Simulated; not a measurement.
# Bands by layer and vacuum level of the (100) face of CsCl-type YZn (slab Y4Zn3)

Aim: the bands that angle-resolved photoemission would see on the (100) face of CsCl-type YZn (slab Y4Zn3), and the vacuum level.

Main program and level: unnamed code; DFT, PBEsol, plane-wave PAW, default files, scalar-relativistic.

## Step 1: Set-up

The structure is cubic, space group Pm-3m (No. 221). The conventional cell has a = 3.560 Å, b = 3.560 Å, c = 3.560 Å, α = 90.00°, β = 90.00°, γ = 90.00°. Nearest to Y lie 8 Zn at 3.08 Å. Nearest to Zn lie 8 Y at 3.08 Å. Farther neighbours are not listed.

As a file:

```
Y Zn
1.0
     3.56000    0.00000    0.00000
     0.00000    3.56000    0.00000
     0.00000    0.00000    3.56000
Y Zn
1 1
Direct
  0.00000 0.00000 0.00000
  0.50000 0.50000 0.50000
```

## Step 2: The crystal that the slab is cut from

The crystal itself, as given and without relaxation, is the reference for what the surface changes.

input.yaml

```yaml
crystal:
  lattice:
    - [3.56, 0.0, 0.0]
    - [0.0, 3.56, 0.0]
    - [0.0, 0.0, 3.56]
  atoms:
    - { symbol: "Y", position: [0.0, 0.0, 0.0] }
    - { symbol: Zn, position: [0.5, 0.5, 0.5] }
kpoints:
  mp_grid: { grid: [6, 6, 6] }
scf:
  occupations: { method: fermi_dirac, width: 0.05 }
  n_extra_bands: 4
hamiltonian:
  xc: pbesol
  pseudopotentials: { kind: paw }
output:
  forces: true
  stress: true
```

Started as:

```console
$ dft run input.yaml --threads 4 --pin off --max-ram 8192MiB --backend cpu --events-out ev --progress --plain --runs-dir out
```

Numbers of over 12 decimals in the logs are rounded to 6 here.

The program printed:

```text
scf.n_extra_bands = 4 over 12 filled bands (N_el = 23.0): the run solves 16 bands
Engine: dft, aarch64-unknown-linux-gnu
Pseudopotentials: kind: paw
Pseudopotential: Y, paw, valence charge 11, recommended cutoff 420 eV (normal), Y.paw
Pseudopotential: Zn, paw, valence charge 12, recommended cutoff 420 eV (normal), Zn.paw
Functional definition: PBEsol
  exchange = pbesol_x
  correlation = pbesol_c
Crystal: 2 atoms, lattice volume = 45.118 Å³
Basis set: ecut = 420 eV, 895 PW (Γ), exchange–correlation on 48×48×48 points (8 copies of the dense FFT grid, shifted against one another)
Bands: 16, of which v1, the nominal top of the filled ones, is band 12 counted from 1 (11 counted from 0)
Symmetry: 48 space group operations
Space group: Pm-3m (ITA 221), of the structure as read, at distance tolerance 3.6e-5 Å
k-points: 20 of 216
Non-local potential: Y, projectors of the file, l = 0: 3, l = 1: 2, l = 2: 2, l = 3: 1
Non-local potential: Zn, projectors of the file, l = 0: 2, l = 1: 2, l = 2: 3, l = 3: 1
PAW form: soft (Blöchl's): semilocal exchange-correlation on the pseudo side does not see the compensation charge
PAW frozen core: Y, regenerated for the run's functional, and the local potential with it (the file was generated under x = pbe(κ = 0.804, μ = 0.219515), c = pbe(β = 0.066725))
PAW frozen core: Zn, regenerated for the run's functional, and the local potential with it (the file was generated under x = pbe(κ = 0.804, μ = 0.219515), c = pbe(β = 0.066725))
PAW one-centre angular grid: Y, 590 points (default); XC on 64 Gauss nodes
PAW one-centre angular grid: Zn, 590 points (default); XC on 64 Gauss nodes
Initial density: superposition of atomic densities (neutral atoms: chi_scale 0, normalization atom), corrected by the library's trained network
Initial wavefunctions: pseudopotential atomic-orbital guess
Functional: x = pbesol(κ = 0.804, μ = 0.123457), c = pbesol(β = 0.046)
SCF iter   1: F=—  HF=-7076.711023 eV  |F-HF|=—  |Δ(HF+E_count)|=         —  Δρ=4.12e-3  dr2=5.21e-3  ethr=1.77e-3  ⟨swp⟩=5.7  Hψ=1538  notcnv=0
preconditioner: auto → none  [metal: Δε(μ)=0.086 eV  Ē_g=13.000 eV  σ=0.050 eV  W_gap=0.38  n_scr=6 (ndim 8)  ℏωp=25.3 eV  f_vac=0.000  D(μ)=1.96/eV (n_scr^D=18)  sad-step TF]
SCF iter   2: F=—  HF=-7076.709321 eV  |F-HF|=—  |Δ(HF+E_count)|=   1.70e-3  Δρ=1.66e-3  dr2=7.27e-4  ethr=2.26e-5  ⟨swp⟩=2.0  Hψ=650  notcnv=0
SCF iter   3: F=—  HF=-7076.709040 eV  |F-HF|=—  |Δ(HF+E_count)|=   2.81e-4  Δρ=8.71e-4  dr2=2.20e-4  ethr=3.16e-6  ⟨swp⟩=2.0  Hψ=422  notcnv=0
SCF iter   4: F=—  HF=-7076.709032 eV  |F-HF|=—  |Δ(HF+E_count)|=   8.85e-6  Δρ=3.81e-4  dr2=5.67e-5  ethr=9.55e-7  ⟨swp⟩=1.2  Hψ=358  notcnv=0
SCF iter   5: F=—  HF=-7076.709048 eV  |F-HF|=—  |Δ(HF+E_count)|=   1.68e-5  Δρ=9.25e-5  dr2=2.27e-6  ethr=2.47e-7  ⟨swp⟩=2.4  Hψ=441  notcnv=0
SCF iter   6: F=—  HF=-7076.709049 eV  |F-HF|=—  |Δ(HF+E_count)|=   4.53e-7  Δρ=1.93e-5  dr2=1.16e-7  ethr=9.89e-9  ⟨swp⟩=2.1  Hψ=515  notcnv=0
SCF iter   7: F=-7076.709049 eV  HF=-7076.709049 eV  |F-HF|=1.04e-8  |Δ(HF+E_count)|=   1.67e-8  Δρ=6.02e-6  dr2=1.22e-8  ethr=4.35e-10  ⟨swp⟩=3.9  Hψ=980  notcnv=0
SCF 1 converged in 7 iterations: F = -7076.709049 eV  dr2 = 1.22e-8
  greatest PAW one-centre occupation: 0.993 electrons in one spin orbital (limit 2), on the Y atom at site 0 (counted from 0), in its partial waves of l = 0
SCF converged after 7 iterations
Free energy (F): -7076.709049 eV
Harris-Foulkes:  -7076.709049 eV  (|F-HF|=1.04e-8)
Internal energy: -7076.692798 eV  (E = F + TS)
E sigma→0 (E₀):  -7076.700923 eV
Entropy (-TS):   -0.016251 eV (-8.125 meV/atom)
Fermi energy:    10.390209 eV
--- Per-component energies (eV) ---
  E_band       = -63.500580
  E_kinetic    = 436.349474
  E_local      = -2250.502263  (includes V_loc(G=0)·N_el)
  E_nonlocal   = 661.202678
  E_hartree    = 891.901937
  E_xc         = -308.437191
  E_vxc        = -251.918848  (∫ρ·V_xc dr)
  E_paw        = -4559.357488  (= ΣΔE_a)
  E_vpaw       = -442.438350  (= ΣTr[D̂ρ^β])
  E_aug_tail   = -0.000378  (compensation charges beyond the density's cutoff)
  E_ewald      = -1948.795695
  E_core_change = 0.946128  (= ΣΔE_core)
  E_smearing   = -0.016251  (= −TS)
  E_closure    = -0.000000  (closes the sum)
  Σ components = -7076.709049   (vs F -7076.709049, Δ=0.00e0)
--- Forces (eV/Å), atoms counted from 1 ---
  atom   1  Y     -0.00000000     0.00000000    -0.00000000
  atom   2  Zn     0.00000000    -0.00000000     0.00000000
  max |Σ_I F_I| component: 1.95e-29 eV/Å
--- Stress (GPa, compression-positive) ---
       -2.010035       0.000000       0.000000
        0.000000      -2.010035       0.000000
        0.000000       0.000000      -2.010035
  P = ⅓ Tr σ = -2.0100 GPa (-20.100 kbar)
```

It took 0.36 s on 4 threads of Arm Neoverse V2, shared host; peak memory 0.38 GiB; 0.94 s of CPU time.

In the SCF lines HF is the Harris–Foulkes energy and dr2 the Hartree energy of the density residual, in eV; the loop may stop once dr2 is under the threshold and the program's other checks hold. Hψ counts applications of the Hamiltonian.

This step gave:

* free energy: -7076.7090 eV
* energy at zero smearing: -7076.7009 eV
* smearing term TS: 0.01625 eV
* Fermi energy: 10.39 eV
* symmetry operations: 48
* pressure: -2.010 GPa

At -2.0 GPa the cell is away from the equilibrium volume of this level: left free, it would shrink.

## Step 3: Relaxing the atoms

System of this step: Y4Zn3. The cell holds 7 atoms: 4 Y and 3 Zn. Its edges and angles: a = 3.560 Å, b = 3.560 Å, c = 23.680 Å, α = 90.0°, β = 90.0°, γ = 90.0°. It derives from YZn. How the cell was made: not stoichiometric; both faces alike. Regions: L1, 1 atom (1 Y); L2, 1 atom (1 Zn); L3, 1 atom (1 Y); mid, 1 atom (1 Zn); rest, 3 atoms (2 Y and 1 Zn). Vacuum lies along c.

The cut or typed positions aren't at rest, and spectra shift with geometry, so the relaxation comes first. 3 atoms are held to stand for the bulk.

input.yaml

```yaml
crystal:
  lattice:
    - [3.56, 0.0, 0.0]
    - [0.0, 3.56, 0.0]
    - [0.0, 0.0, 23.68]
  atoms:
    - { symbol: "Y", position: [1.0, 1.0, 0.725506757] }
    - { symbol: Zn, position: [0.5, 0.5, 0.650337838] }
    - { symbol: "Y", position: [1.0, 1.0, 0.575168919] }
    - { symbol: Zn, position: [0.5, 0.5, 0.5] }
    - { symbol: "Y", position: [1.0, 1.0, 0.424831081] }
    - { symbol: Zn, position: [0.5, 0.5, 0.349662162] }
    - { symbol: "Y", position: [1.0, 1.0, 0.274493243] }
kpoints:
  mp_grid: { grid: [8, 8, 1] }
scf:
  occupations: { method: fermi_dirac, width: 0.05 }
  n_extra_bands: 8
hamiltonian:
  xc: pbesol
  pseudopotentials: { kind: paw }
output:
  forces: true
  write_potential: true
  volumetric_format: []
relax:
  f_tol: 0.03
  max_steps: 45
  constraints: [{ sites: [2, 3, 4] }]
```

The program printed:

```text
[...]
Crystal: 7 atoms, lattice volume = 300.111 Å³
Basis set: ecut = 420 eV, 5843 PW (Γ), exchange–correlation on 48×48×320 points (8 copies of the dense FFT grid, shifted against one another)
Bands: 48, of which v1, the nominal top of the filled ones, is band 40 counted from 1 (39 counted from 0)
Symmetry: 16 space group operations
[...]
k-points: 15 of 64
[...]
SCF iter   1: F=—  HF=-25023.421804 eV  |F-HF|=—  |Δ(HF+E_count)|=         —  Δρ=4.04e-3  dr2=7.21e-1  ethr=1.77e-3  ⟨swp⟩=8.3  Hψ=2781  notcnv=0  defer=1
[...]
SCF iter   7: F=-25023.384566 eV  HF=-25023.384580 eV  |F-HF|=1.36e-5  |Δ(HF+E_count)|=   1.71e-5  Δρ=7.82e-5  dr2=1.87e-5  ethr=2.81e-8  ⟨swp⟩=12.1  Hψ=7241  notcnv=0
SCF 1 converged in 7 iterations: F = -25023.384566 eV  dr2 = 1.87e-5
[...]
relax step   1: F+E_penalty+E_count = -25023.38456598 eV  Δ(F+E_penalty+E_count) = +0.000e0 eV  max|allowed force component| = 5.353e-1 eV/Å  Δτ_max = 0.0000 Å  (7 SCF iters, dr2 threshold 2.25e-5 eV, accepted)
[...]
iter 1 solved again at ethr=1.48e-3 eV; its pass at ethr=3.10e-3 eV (dr2=1.19e0 eV) is discarded
[...]
SCF iter   7: F=-25023.491657 eV  HF=-25023.491658 eV  |F-HF|=7.00e-7  |Δ(HF+E_count)|=   2.32e-6  Δρ=4.20e-5  dr2=1.73e-5  ethr=2.24e-8  ⟨swp⟩=10.5  Hψ=6513  notcnv=0
SCF 2 converged in 7 iterations: F = -25023.491657 eV  dr2 = 1.73e-5
relax step   2: F+E_penalty+E_count = -25023.49165708 eV  Δ(F+E_penalty+E_count) = -1.071e-1 eV  max|allowed force component| = 7.590e-2 eV/Å  Δτ_max = 0.1927 Å  (7 SCF iters, dr2 threshold 1.79e-5 eV, accepted)
SCF iter   1: F=—  HF=-25023.494459 eV  |F-HF|=—  |Δ(HF+E_count)|=         —  Δρ=8.27e-4  dr2=1.97e-2  ethr=2.02e-4  ⟨swp⟩=2.9  Hψ=1238  notcnv=0  defer=2
[...]
SCF iter   8: F=-25023.493661 eV  HF=-25023.493661 eV  |F-HF|=1.23e-7  |Δ(HF+E_count)|=   2.89e-8  Δρ=5.73e-6  dr2=9.12e-8  ethr=1.25e-10  ⟨swp⟩=9.6  Hψ=4935  notcnv=0
SCF 3 converged in 8 iterations: F = -25023.493661 eV  dr2 = 9.12e-8
relax step   3: F+E_penalty+E_count = -25023.49366078 eV  Δ(F+E_penalty+E_count) = -2.004e-3 eV  max|allowed force component| = 7.031e-3 eV/Å  Δτ_max = 0.0221 Å  (8 SCF iters, accepted)
NSCF: frozen V_eff on 15 k-points
the band table was solved once a step of the walk had ended and its energy, with any forces and stress, was formed, with the checks that follow a solve (3320 applications of the Hamiltonian). They found nothing against the state; the energy, forces and stress were not computed again (output.eigenvalues in the input reference)
WARN: The output density's exchange-correlation potential varies sharply where the density is thin. Do not read a vacuum level from v_tot or v_xc, or from such a field of the output density. On a cell that repeats whose density bears no net charge and no dipole along the vacuum's axis use v_es (v_loc + v_h of the components); under efield.dipole_correction with no amplitude use v_es + v_field, which holds any externa [...]
SCF converged after 8 iterations
Free energy (F): -25023.493661 eV
[...]
Internal energy: -25023.405315 eV  (E = F + TS)
E sigma→0 (E₀):  -25023.449488 eV
Entropy (-TS):   -0.088345 eV (-12.621 meV/atom)
Fermi energy:    4.473094 eV
[...]
--- Forces (eV/Å), atoms counted from 1 ---
  atom   1  Y     -0.00000000     0.00000000     0.00703054
  atom   2  Zn    -0.00000000     0.00000000     0.00158855
  atom   3  Y     -0.00000000    -0.00000000    -0.22281884
  atom   4  Zn    -0.00000000    -0.00000000     0.00000000
  atom   5  Y     -0.00000000    -0.00000000     0.22281884
  atom   6  Zn    -0.00000000     0.00000000    -0.00158855
  atom   7  Y     -0.00000000    -0.00000000    -0.00703054
  max |Σ_I F_I| component: 2.43e-17 eV/Å
--- Band table (eV; the first three rows and the last of 15) ---
  k-point 0: bands = [... 36 lower, 3.8199, 4.3278, 4.3646, 4.3905, 4.5180, 4.5509, 4.6365, 4.8185, ... 4 higher]
  k-point 1: bands = [... 36 lower, 3.8257, 4.2917, 4.3938, 4.4427, 4.5807, 4.6057, 4.7095, 4.9691, ... 4 higher]
  k-point 2: bands = [... 36 lower, 3.4403, 3.6697, 4.4491, 4.5496, 4.6699, 4.7792, 4.7961, 5.3221, ... 4 higher]
  k-point 14: bands = [... 36 lower, 2.7768, 2.9724, 2.9724, 3.8034, 3.8034, 4.7388, 5.4288, 5.4937, ... 4 higher]
--- Relaxed structure (3 steps of the walk, 3 accepted, 0 SCFs on fresh bases) ---
  F+E_penalty+E_count = -25023.49366078 eV   max|allowed force component| = 7.031e-3 eV/Å
  atoms:
    - { symbol: Y, position: [1.0, 1.0, 0.717098] }
    - { symbol: Zn, position: [0.5, 0.5, 0.650093] }
    - { symbol: Y, position: [1.0, 1.0, 0.575168919] }
    - { symbol: Zn, position: [0.5, 0.5, 0.500000] }
    - { symbol: Y, position: [1.0, 1.0, 0.424831] }
    - { symbol: Zn, position: [0.5, 0.5, 0.349907] }
    - { symbol: Y, position: [1.0, 1.0, 0.282902] }
```

Elapsed: 7.8 s, on 4 threads; peak memory 0.85 GiB.

The steps of the relaxation:

| step | energy less that of the first step (eV) | largest force component (eV/Å) |
| --- | --- | --- |
| 1 | 0.0000 | 0.5353 |
| 2 | -0.1071 | 0.0759 |
| 3 | -0.1091 | 0.0070 |

Forces are held to the 16 operations that the run works with; a distortion that breaks them can't arise in this run.

The atoms that moved most (Å):

| atom | dx | dy | dz | length |
| --- | --- | --- | --- | --- |
| Y7 | 0.000 | 0.000 | 0.199 | 0.199 |
| Y1 | 0.000 | 0.000 | -0.199 | 0.199 |
| Zn6 | 0.000 | 0.000 | 0.006 | 0.006 |
| Zn2 | 0.000 | 0.000 | -0.006 | 0.006 |

The relaxed structure:

```cif
data_structure
_symmetry_space_group_name_H-M 'P 1'
_symmetry_Int_Tables_number 1
_cell_length_a 3.5600
_cell_length_b 3.5600
_cell_length_c 23.6800
_cell_angle_alpha 90.000
_cell_angle_beta 90.000
_cell_angle_gamma 90.000
_cell_volume 300.11
loop_
_atom_site_label
_atom_site_type_symbol
_atom_site_fract_x
_atom_site_fract_y
_atom_site_fract_z
_atom_site_occupancy
Y1 Y 0.00000 0.00000 0.71710 1
Zn2 Zn 0.50000 0.50000 0.65009 1
Y3 Y 0.00000 0.00000 0.57517 1
Zn4 Zn 0.50000 0.50000 0.50000 1
Y5 Y 0.00000 0.00000 0.42483 1
Zn6 Zn 0.50000 0.50000 0.34991 1
Y7 Y 0.00000 0.00000 0.28290 1
```

This step gave:

```yaml
free_energy: -25023.4937 eV
energy_at_zero_smearing: -25023.4495 eV
smearing_term_ts: 0.08835 eV
fermi_energy: 4.473 eV
symmetry_operations: 16
work_function_upper_face: 3.105 eV
work_function_lower_face: 3.105 eV
```

The relaxation ends 16 meV an atom lower, with a largest force component of 0.0070 eV/Å on the free atoms.

## Step 4: Layer-resolved bands, DOS and potential

This is the main run. States are solved along the surface zone's path and weighed by where they lie along the normal, since photoemission sees the top layers.

input.yaml

```yaml
crystal:
  lattice:
    - [3.56, 0.0, 0.0]
    - [0.0, 3.56, 0.0]
    - [0.0, 0.0, 23.68]
  atoms:
    - { symbol: "Y", position: [1.0, 1.0, 0.7170980477] }
    - { symbol: Zn, position: [0.5, 0.5, 0.6500925641] }
    - { symbol: "Y", position: [1.0, 1.0, 0.575168919] }
    - { symbol: Zn, position: [0.5, 0.5, 0.5] }
    - { symbol: "Y", position: [1.0, 1.0, 0.424831081] }
    - { symbol: Zn, position: [0.5, 0.5, 0.3499074359] }
    - { symbol: "Y", position: [1.0, 1.0, 0.2829019523] }
kpoints:
  mp_grid: { grid: [10, 10, 1] }
scf:
  occupations: { method: fermi_dirac, width: 0.05 }
  n_extra_bands: 8
hamiltonian:
  xc: pbesol
  pseudopotentials: { kind: paw }
output:
  forces: true
  write_potential: true
  volumetric_format: []
  efg: { contact_densities: true }
  dos:
    projected: true
    de: 0.05
    e_range: [-30, 12]
    method: { smearing: { sigma: 0.15, scheme: gaussian } }
  eigenstates:
    kpoints:
      - [0.5, 0.5, 0.0]
      - [0.475, 0.475, 0.0]
      - [0.45, 0.45, 0.0]
      - [0.425, 0.425, 0.0]
      - [0.4, 0.4, 0.0]
      - [0.375, 0.375, 0.0]
      # [... 40 more points ...]
      - [0.5, 0.42857143, 0.0]
      - [0.5, 0.46428571, 0.0]
    e_range: [-8.0, 4.0]
    unfold:
      supercell_matrix: [[1, 0, 0], [0, 1, 0], [0, 0, 1]]
      layers:
        axis: 3
        edges: [0.105574, 0.387247, 0.443623, 0.556377, 0.612753, 0.894426]
```

The program printed:

```text
[...]
Y: output.efg is read without spin–orbit coupling, which moves field gradients at and beside such atoms by some per cent and up to a factor of two; PAW files take it under magnetization.noncollinear and magnetization.spin_orbit
[...]
Crystal: 7 atoms, lattice volume = 300.111 Å³
Basis set: ecut = 420 eV, 5843 PW (Γ), exchange–correlation on 48×48×320 points (8 copies of the dense FFT grid, shifted against one another)
Bands: 48, of which v1, the nominal top of the filled ones, is band 40 counted from 1 (39 counted from 0)
Symmetry: 16 space group operations
[...]
k-points: 21 of 100
[...]
SCF iter   1: F=—  HF=-25023.534434 eV  |F-HF|=—  |Δ(HF+E_count)|=         —  Δρ=4.02e-3  dr2=3.22e-1  ethr=1.77e-3  ⟨swp⟩=9.7  Hψ=4340  notcnv=0  defer=1
[...]
SCF iter  10: F=-25023.506780 eV  HF=-25023.506780 eV  |F-HF|=1.49e-8  |Δ(HF+E_count)|=   1.43e-7  Δρ=2.92e-6  dr2=3.23e-8  ethr=1.25e-10  ⟨swp⟩=12.8  Hψ=7601  notcnv=0
SCF 1 converged in 10 iterations: F = -25023.506780 eV  dr2 = 3.23e-8
[...]
SCF converged after 10 iterations
Free energy (F): -25023.506780 eV
[...]
Internal energy: -25023.427685 eV  (E = F + TS)
E sigma→0 (E₀):  -25023.467233 eV
Entropy (-TS):   -0.079095 eV (-11.299 meV/atom)
Fermi energy:    4.490088 eV
[...]
--- Forces (eV/Å), atoms counted from 1 ---
  atom   1  Y      0.00000000     0.00000000     0.00781657
  atom   2  Zn     0.00000000     0.00000000     0.01907673
  atom   3  Y      0.00000000     0.00000000    -0.20507915
  atom   4  Zn     0.00000000    -0.00000000     0.00000000
  atom   5  Y     -0.00000000     0.00000000     0.20507915
  atom   6  Zn    -0.00000000     0.00000000    -0.01907673
  atom   7  Y      0.00000000     0.00000000    -0.00781657
  max |Σ_I F_I| component: 6.94e-18 eV/Å
--- PAW observables at the nuclei: V_zz in 10²¹ V/m², potentials from the cell's mean, atoms counted from 1 ---
  atom   1  Y  V_zz =    +7.858347   η = 0.0000   by run symmetry: allowed
            electrostatic potential = -5708.654177 V   contact ρ = 443160.416483 e/Å³
  atom   2  Zn V_zz =    +1.208630   η = 0.0000   by run symmetry: allowed
            electrostatic potential = -3938.563653 V   contact ρ = 166293.929025 e/Å³
  atom   3  Y  V_zz =    +1.084866   η = 0.0000   by run symmetry: allowed
            electrostatic potential = -5709.269321 V   contact ρ = 443157.953484 e/Å³
  atom   4  Zn V_zz =    -0.722586   η = 0.0000   by run symmetry: allowed
            electrostatic potential = -3938.573693 V   contact ρ = 166291.812036 e/Å³
  atom   5  Y  V_zz =    +1.084866   η = 0.0000   by run symmetry: allowed
            electrostatic potential = -5709.269321 V   contact ρ = 443157.953484 e/Å³
  atom   6  Zn V_zz =    +1.208630   η = 0.0000   by run symmetry: allowed
            electrostatic potential = -3938.563653 V   contact ρ = 166293.929025 e/Å³
  atom   7  Y  V_zz =    +7.858347   η = 0.0000   by run symmetry: allowed
            electrostatic potential = -5708.654177 V   contact ρ = 443160.416483 e/Å³
--- Band table (eV; the first three rows and the last of 21) ---
  k-point 0: bands = [... 36 lower, 3.8146, 4.3213, 4.3598, 4.3845, 4.5163, 4.5487, 4.6265, 4.8076, ... 4 higher]
  k-point 1: bands = [... 36 lower, 3.8270, 4.3129, 4.3824, 4.4200, 4.5535, 4.5840, 4.6780, 4.9054, ... 4 higher]
  k-point 2: bands = [... 36 lower, 3.6751, 4.0100, 4.4056, 4.5025, 4.6900, 4.6940, 4.7216, 5.1699, ... 4 higher]
  k-point 20: bands = [... 36 lower, 2.7693, 2.9671, 2.9671, 3.7895, 3.7895, 4.7340, 5.4169, 5.4907, ... 4 higher]
```

Elapsed: 11 s, on 4 threads; peak memory 0.98 GiB; 43 s of CPU time.

Numbers from this step:

```
free energy                                    : -25023.5068 eV
energy at zero smearing                        : -25023.4672 eV
smearing term TS                               : 0.07910 eV
Fermi energy                                   : 4.490 eV
zero of energy                                 : Fermi level
share of occupied states in no projected shell : 0.0204 of the occupied states in the window
DOS at the Fermi level                         : 9.450 states/eV/cell
work function, upper face                      : 3.100 eV
work function, lower face                      : 3.100 eV
```

(Part 1 of 3 ends here.)

[Logs are printed without paths, hosts, clocks, repeated set-up lines and the standing remarks that a program may print on its own settings, such as how far it seeks lower states.]

[Hosts, paths, dates, database ids (printed as entryN), source tags and the programs' standing remarks are cut or masked in the printed files.]

[Maps of the electrostatic potential energy from the program leave out the sawtooth potential of an applied field or a dipole correction, so their vacuum need not be flat; work functions include it.]
